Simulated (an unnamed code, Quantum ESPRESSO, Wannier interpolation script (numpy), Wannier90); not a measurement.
## PtAu: spin Hall conductivity from Wannier functions

Aim: the intrinsic spin Hall conductivity of PtAu and its change with filling.

Method: PBE, plane waves, spinors with spin–orbit coupling; Wannier interpolation on the unnamed code's states.

## 1. The structure

The structure is hexagonal, space group P-6m2 (No. 187). The conventional cell has a = 2.799 Å, b = 2.799 Å, c = 4.837 Å, α = 90.00°, β = 90.00°, γ = 120.00°. Nearest to Pt lie 6 Pt at 2.80 Å and 6 Au at 2.91 Å. Au has 6 Au at 2.80 Å and 6 Pt at 2.91 Å nearest. Farther neighbours are not listed.

As a file:

```cif
data_structure
_symmetry_space_group_name_H-M 'P-6m2'
_symmetry_Int_Tables_number 187
_cell_length_a 2.7991
_cell_length_b 2.7991
_cell_length_c 4.8373
_cell_angle_alpha 90.000
_cell_angle_beta 90.000
_cell_angle_gamma 120.000
_cell_volume 32.82
loop_
_atom_site_label
_atom_site_type_symbol
_atom_site_symmetry_multiplicity
_atom_site_Wyckoff_symbol
_atom_site_fract_x
_atom_site_fract_y
_atom_site_fract_z
_atom_site_occupancy
Pt1 Pt 1 e 0.66667 0.33333 0.00000 1
Au1 Au 1 b 0.00000 0.00000 0.50000 1
```

The cell is taken from the Materials Project. The cell comes from a database of computed structures and need not be a phase that has been made.

## 2. The state with spin–orbit coupling

A spin Hall current needs spin–orbit coupling here, so the states are spinors from the start. The run fixes the density and the energy scale for the windows of the Wannier step. A path through the zone is solved too, as a test for the model.

input.yaml reads:

```yaml
crystal:
  lattice:
    - [2.7991356199, 0.0, 0.0]
    - [-1.39956781, 2.4241225555, 0.0]
    - [0.0, 0.0, 4.83734269]
  atoms:
    - { symbol: Pt, position: [0.66666667, 0.33333333, 0.0] }
    - { symbol: Au, position: [0.0, 0.0, 0.5] }
kpoints:
  mp_grid: { grid: [9, 9, 5] }
  band_path:
    path:
      - [0.0, 0.0, 0.0]
      - [0.5, 0.0, 0.0]
      - [0.3333333333, 0.3333333333, 0.0]
      - [0.0, 0.0, 0.0]
      - [0.0, 0.0, 0.5]
      - [0.5, 0.0, 0.5]
    npoints: 15
scf:
  occupations: { method: fermi_dirac, width: 0.05 }
  n_extra_bands: 17
  max_iter: 120
hamiltonian:
  xc: pbe
magnetization:
  noncollinear: true
  spin_orbit: true
output:
  write_bands: true
  eigenvalues: true
checkpoint:
  write: ck
```

On the command line:

```bash
$ dft run input.yaml --threads 2 --pin off --max-ram 6144MiB --backend cpu --events-out ev --progress --plain --runs-dir out
```

Numbers of over 12 decimals in the logs are rounded to 6 here.

The program printed:

```text
scf.n_extra_bands = 17 over 37 filled bands (N_el = 37.0): the run solves 54 bands
Engine: dft, aarch64-unknown-linux-gnu
Pseudopotentials: kind: paw_fr
Pseudopotential: Pt, paw_fr, valence charge 18, recommended cutoff 420 eV (normal), Pt.paw#standard-fr
Pseudopotential: Au, paw_fr, valence charge 19, recommended cutoff 420 eV (normal), Au.paw#standard-fr
Functional definition: PBE
  parameter kappa = 0.804
  parameter beta = 0.066725
  exchange = pbe_x(kappa = kappa, mu = beta*pi^2/3)
  correlation = pbe_c(beta = beta)
non-collinear run that drives no moment, with spin-orbit: no starting moment large enough to seed its density (crystal.atoms[].spin), no starting occupations that ask for one, no magnetisation constraint and no magnetic field, so the semilocal B_xc is pinned to zero
Crystal: 2 atoms, lattice volume = 32.824 Å³
Basis set: ecut = 420 eV, 665 PW (Γ)
Bands: 54, of which v1, the nominal top of the filled ones, is band 37 counted from 1 (36 counted from 0)
Symmetry: 12 space group operations + 12 with time reversal
Magnetic group: BNS 187.210 (UNI 1440), of the structure as read, at distance tolerance 3.2e-5 Å
k-points: 36 of 405 (time reversal used)
Projection manifold: j_resolved (fully-relativistic pseudo-atomic orbitals)
Non-local potential: Pt, projectors of the file, l = 0: 3, l = 1: 4, l = 2: 4, l = 3: 2
Non-local potential: Au, projectors of the file, l = 0: 3, l = 1: 4, l = 2: 4, l = 3: 2
PAW form: soft (Blöchl's): semilocal exchange-correlation on the pseudo side does not see the compensation charge
PAW one-centre angular grid: Pt, 590 points (default); XC on 64 Gauss nodes
PAW one-centre angular grid: Au, 590 points (default); XC on 64 Gauss nodes
Initial density: superposition of atomic densities (chi_scale 0.1, normalization cell, long waves kept (reshape's long-wave potential 0.01 eV rms))
Initial wavefunctions: pseudopotential atomic-orbital guess
Functional: x = pbe(κ = 0.804, μ = 0.219515), c = pbe(β = 0.066725)
SCF iter   1: F=—  HF=-25746.522076 eV  |F-HF|=—  |Δ(HF+E_count)|=         —  Δρ=1.45e-1  dr2=1.61e1  dr2_m=0.00e0 (ungated)  ethr=3.10e-3  |M|=0.00e0 ∫|m|=0.00e0 μB  |m|>n=0.0e0 m-floor=0.0e0 τ_xc=0.0e0  β_m=0.30  ⟨swp⟩=5.9  Hψ=8234  notcnv=0  defer=144
preconditioner: auto → Kerker (q_TF=auto, 2.783 Å⁻¹)  [metal: Δε(μ)=0.128 eV  Ē_g=14.468 eV  σ=0.050 eV  W_gap=0.49  n_scr=10 (ndim 8)  ℏωp=29.7 eV  f_vac=0.000  D(μ)=0.70/eV (n_scr^D=2)]
spin=Noncollinear: Kerker preconditioning applied to the charge; magnetization (m_x, m_y, m_z) channels mix plain (no charge-response kernel on spin).
SCF iter   2: F=—  HF=-25744.865590 eV  |F-HF|=—  |Δ(HF+E_count)|=    1.66e0  Δρ=5.99e-2  dr2=2.46e0  dr2_m=0.00e0 (ungated)  ethr=3.10e-3  |M|=0.00e0 ∫|m|=0.00e0 μB  |m|>n=0.0e0 m-floor=0.0e0 τ_xc=0.0e0  β_m=0.38  ⟨swp⟩=2.6  Hψ=3427  notcnv=0  defer=358
SCF iter   3: F=—  HF=-25744.492799 eV  |F-HF|=—  |Δ(HF+E_count)|=   3.73e-1  Δρ=2.97e-2  dr2=4.55e-1  dr2_m=0.00e0 (ungated)  ethr=3.10e-3  |M|=0.00e0 ∫|m|=0.00e0 μB  |m|>n=0.0e0 m-floor=0.0e0 τ_xc=0.0e0  β_m=0.59  ⟨swp⟩=2.4  Hψ=2430  notcnv=0  defer=360
SCF iter   4: F=—  HF=-25744.388879 eV  |F-HF|=—  |Δ(HF+E_count)|=   1.04e-1  Δρ=8.59e-3  dr2=3.35e-2  dr2_m=0.00e0 (ungated)  ethr=1.23e-3  |M|=0.00e0 ∫|m|=0.00e0 μB  |m|>n=0.0e0 m-floor=0.0e0 τ_xc=0.0e0  β_m=0.80  ⟨swp⟩=2.2  Hψ=2832  notcnv=0  defer=360
SCF iter   5: F=—  HF=-25744.382102 eV  |F-HF|=—  |Δ(HF+E_count)|=   6.78e-3  Δρ=2.12e-3  dr2=4.64e-3  dr2_m=0.00e0 (ungated)  ethr=9.04e-5  |M|=0.00e0 ∫|m|=0.00e0 μB  |m|>n=0.0e0 m-floor=0.0e0 τ_xc=0.0e0  β_m=0.87  ⟨swp⟩=2.3  Hψ=2962  notcnv=0  defer=360
SCF iter   6: F=—  HF=-25744.381382 eV  |F-HF|=—  |Δ(HF+E_count)|=   7.20e-4  Δρ=1.06e-3  dr2=8.87e-4  dr2_m=0.00e0 (ungated)  ethr=1.25e-5  |M|=0.00e0 ∫|m|=0.00e0 μB  |m|>n=0.0e0 m-floor=0.0e0 τ_xc=0.0e0  β_m=0.93  ⟨swp⟩=1.1  Hψ=1661  notcnv=0  defer=360
SCF iter   7: F=—  HF=-25744.381268 eV  |F-HF|=—  |Δ(HF+E_count)|=   1.14e-4  Δρ=3.13e-4  dr2=7.29e-5  dr2_m=0.00e0 (ungated)  ethr=2.40e-6  |M|=0.00e0 ∫|m|=0.00e0 μB  |m|>n=0.0e0 m-floor=0.0e0 τ_xc=0.0e0  β_m=0.97  ⟨swp⟩=1.0  Hψ=1584  notcnv=0  defer=360
SCF iter   8: F=—  HF=-25744.381258 eV  |F-HF|=—  |Δ(HF+E_count)|=   1.00e-5  Δρ=4.26e-5  dr2=8.99e-7  dr2_m=0.00e0 (ungated)  ethr=1.97e-7  |M|=0.00e0 ∫|m|=0.00e0 μB  |m|>n=0.0e0 m-floor=0.0e0 τ_xc=0.0e0  β_m=0.98  ⟨swp⟩=1.5  Hψ=1829  notcnv=0  defer=360
SCF iter   9: F=-25744.381258 eV  HF=-25744.381258 eV  |F-HF|=1.45e-8  |Δ(HF+E_count)|=   2.56e-9  Δρ=9.19e-6  dr2=2.43e-8  dr2_m=0.00e0 (ungated)  ethr=2.70e-10  |M|=0.00e0 ∫|m|=0.00e0 μB  |m|>n=0.0e0 m-floor=0.0e0 τ_xc=0.0e0  ⟨swp⟩=9.5  Hψ=8379  notcnv=0
SCF 1 converged in 9 iterations: F = -25744.381258 eV  dr2 = 2.43e-8
  greatest PAW one-centre occupation: 1.000 electrons in one spin orbital (limit 2), on the Au atom at site 1 (counted from 0), in its partial waves of l = 0
NSCF: frozen V_eff on 76 k-points
SCF converged after 9 iterations
Magnetization: |M| = 0.0000 μB,  M = (+0.0000, +0.0000, +0.0000) μB
Absolute magnetization: 0.0000 μB (∫|m|)
  site 0: m = (+0.0000, +0.0000, +0.0000) μB, |m| = 0.0000 μB  (R = 1.15 Å)
  site 1: m = (+0.0000, +0.0000, +0.0000) μB, |m| = 0.0000 μB  (R = 1.15 Å)
Free energy (F): -25744.381258 eV
Harris-Foulkes:  -25744.381258 eV  (|F-HF|=1.45e-8)
Internal energy: -25744.376351 eV  (E = F + TS)
E sigma→0 (E₀):  -25744.378805 eV
Entropy (-TS):   -0.004906 eV (-2.453 meV/atom)
Fermi energy:    21.130991 eV
--- Per-component energies (eV) ---
  E_band       = -367.554499
  E_kinetic    = 1241.563997
  E_local      = -3219.494717  (includes V_loc(G=0)·N_el)
  E_nonlocal   = 249.144251
  E_hartree    = 1289.156550
  E_xc         = -490.089192
  E_vxc        = -578.539889  (∫ρ·V_xc dr)
  E_paw        = -19214.830409  (= ΣΔE_a)
  E_vpaw       = -638.550952  (= ΣTr[D̂ρ^β])
  E_aug_tail   = 0.001513  (compensation charges beyond the density's cutoff)
  E_ewald      = -5599.828345
  E_smearing   = -0.004906  (= −TS)
  E_closure    = -0.000000  (closes the sum)
  Σ components = -25744.381258   (vs F -25744.381258, Δ=0.00e0)
--- Band table (eV; the first three rows and the last of 36) ---
  k-point 0: bands = [... 33 lower, 18.8082, 20.1422, 20.1422, 20.1498, 20.1498, 20.9235, 20.9235, 24.9567, ... 13 higher]
  k-point 1: bands = [... 33 lower, 18.8887, 18.9110, 19.0144, 20.2643, 20.2643, 20.8587, 20.8916, 26.8723, ... 13 higher]
  k-point 2: bands = [... 33 lower, 19.1632, 19.1953, 19.2552, 20.2207, 20.2207, 20.7577, 20.7832, 30.3691, ... 13 higher]
  k-point 35: bands = [... 33 lower, 19.9761, 20.5405, 20.6833, 25.8640, 26.0079, 26.0304, 26.1632, 27.5055, ... 13 higher]
```

Elapsed: 13 s, on 2 threads of Arm Neoverse V2, shared host; peak memory 0.47 GiB.

The column dr2 measures how far the density is from self-consistency, as an energy; F and HF (Harris–Foulkes) agree once it is small.

Numbers from this step:

```
Fermi energy : 21.13 eV
```

The run, held to time reversal, converged; its Fermi energy lies at 21.13 eV on this program's zero.

## 3. Overlaps and projections

Hall sums need up to millions of k-points, far too many to solve directly. Wannier functions carry the Hamiltonian from a coarse mesh to any point. States in the frozen window are kept exactly on the mesh, and the wide outer window gives the s and p orbitals states to project on.

Trial orbitals: Pt 6s, Pt 6p, Pt 5d, Au 6s, Au 6p and Au 5d (36 spinor functions). The windows are counted from the Fermi energy of the run before: outer to 38.5 eV above it, frozen to 3.0 eV.

input.yaml, the sections that differ from step 2:

```yaml
kpoints:
  mp_grid: { grid: [9, 9, 5] }
checkpoint:
  read: ck
output:
  wannier:
    kmesh: [6, 6, 3]
    projections:
      - { species: Pt, l: s, shell: 6 }
      - { species: Pt, l: p, shell: 6 }
      - { species: Pt, l: d, shell: 5 }
      - { species: Au, l: s, shell: 6 }
      - { species: Au, l: p, shell: 6 }
      - { species: Au, l: d, shell: 5 }
    seedname: w
    disentanglement: { window: [11.35, 59.65], frozen_window: [11.35, 24.13] }
# crystal, scf, hamiltonian, magnetization: as in step 2
```

The program printed:

```text
Pt: the file doesn't list 6p, so it is added from the neutral free atom; the dataset's partial waves leave at most 1.5e-2 of an orbital's norm unspanned inside its sphere
Au: the file doesn't list 6p, so it is added from the neutral free atom; the dataset's partial waves leave at most 1.8e-2 of an orbital's norm unspanned inside its sphere
[...]
Crystal: 2 atoms, lattice volume = 32.824 Å³
Basis set: ecut = 420 eV, 665 PW (Γ)
Bands: 54, of which v1, the nominal top of the filled ones, is band 37 counted from 1 (36 counted from 0)
Symmetry: 12 space group operations + 12 with time reversal
[...]
k-points: 36 of 405 (time reversal used)
Projection manifold: j_resolved (fully-relativistic pseudo-atomic orbitals)
[...]
Stability of the state it starts from, as read at its close in the noncollinear treatment: not read negative (Ritz values of 1 − χ₀K, real part plus size of imaginary part, from 1.1 to 1.3, by its mixing steps under the symmetry group of the SCF that read it)
[...]
iter 1 solved again at ethr=2.79e-6 eV; its pass at ethr=3.10e-3 eV (dr2=1.03e-3 eV) is discarded
SCF iter   1: F=—  HF=-25744.381252 eV  |F-HF|=—  |Δ(HF+E_count)|=         —  Δρ=8.93e-6  dr2=2.34e-8  dr2_m=0.00e0 (ungated)  ethr=2.79e-6  |M|=0.00e0 ∫|m|=0.00e0 μB  |m|>n=0.0e0 m-floor=0.0e0 τ_xc=0.0e0  β_m=0.30  ⟨swp⟩=3.4  Hψ=12152  notcnv=0  defer=1
eigensolver tolerance schedule: the retry pair's looser diagonalisation over-reported the residual by 44102.72 of it (diagonalisation noise at an unbounded share of the residual, at the tolerance the schedule requests for it); recorded, not acted on — ethr = c·dr2/N_el stays at c = 1.0e-1
[...]
SCF iter   2: F=—  HF=-25744.381258 eV  |F-HF|=—  |Δ(HF+E_count)|=   6.23e-6  Δρ=6.41e-6  dr2=1.06e-8  dr2_m=0.00e0 (ungated)  ethr=6.32e-11  |M|=0.00e0 ∫|m|=0.00e0 μB  |m|>n=0.0e0 m-floor=0.0e0 τ_xc=0.0e0  β_m=0.56  ⟨swp⟩=6.3  Hψ=7339  notcnv=0
SCF iter   3: F=-25744.381258 eV  HF=-25744.381258 eV  |F-HF|=7.35e-10  |Δ(HF+E_count)|=  8.95e-10  Δρ=1.88e-6  dr2=1.33e-9  dr2_m=0.00e0 (ungated)  ethr=2.86e-11  |M|=0.00e0 ∫|m|=0.00e0 μB  |m|>n=0.0e0 m-floor=0.0e0 τ_xc=0.0e0  ⟨swp⟩=1.0  Hψ=5145  notcnv=0
SCF 1 converged in 3 iterations: F = -25744.381258 eV  dr2 = 1.33e-9
[...]
NSCF: frozen V_eff on 18 k-points
the Wannier pass solved 18 of the 108 points of its mesh, and has the states at the others by symmetry: states obtained by the crystal's operations at points that were solved too leave a residual of 7.35e-13 eV (read by the count's bands and the next), within 8.33e-6 eV
[...]
SCF converged after 3 iterations
Magnetization: |M| = 0.0000 μB,  M = (+0.0000, +0.0000, +0.0000) μB
Absolute magnetization: 0.0000 μB (∫|m|)
  site 0: m = (+0.0000, +0.0000, +0.0000) μB, |m| = 0.0000 μB  (R = 1.15 Å)
  site 1: m = (+0.0000, +0.0000, +0.0000) μB, |m| = 0.0000 μB  (R = 1.15 Å)
Free energy (F): -25744.381258 eV
[...]
Internal energy: -25744.376351 eV  (E = F + TS)
E sigma→0 (E₀):  -25744.378805 eV
Entropy (-TS):   -0.004906 eV (-2.453 meV/atom)
Fermi energy:    21.130954 eV
[...]
--- Band table (eV; the first three rows and the last of 36) ---
  k-point 0: bands = [... 33 lower, 18.8082, 20.1422, 20.1422, 20.1498, 20.1498, 20.9235, 20.9235, 24.9566, ... 13 higher]
  k-point 1: bands = [... 33 lower, 18.8886, 18.9109, 19.0144, 20.2642, 20.2642, 20.8587, 20.8916, 26.8723, ... 13 higher]
  k-point 2: bands = [... 33 lower, 19.1631, 19.1952, 19.2551, 20.2206, 20.2206, 20.7577, 20.7832, 30.3691, ... 13 higher]
  k-point 35: bands = [... 33 lower, 19.9760, 20.5404, 20.6833, 25.8640, 26.0078, 26.0304, 26.1632, 27.5055, ... 13 higher]
```

The job ended after 32 s (2 threads; peak memory 0.9 GiB).

The run wrote the overlaps, projections and energies for the next step.

(Continued in part 2 of 3.)

[Logs and program files are shortened in this print: banners, set-up blocks, solver, clock and traceback lines can be left out without a mark of their own.]

[Logs are printed without paths, hosts, clocks, repeated set-up lines and the standing remarks that a program may print on its own settings, such as how far it seeks lower states.]

[Hosts, paths, dates, database ids (printed as entryN), source tags and the programs' standing remarks are cut or masked in the printed files.]

[Where a cell is said to come from a database of computed structures, the database is the Materials Project.]

[Lattice constants of own cells that a recipe calls measured were typed without a cited source.]

[This study's Quantum ESPRESSO runs used version 7.5.]
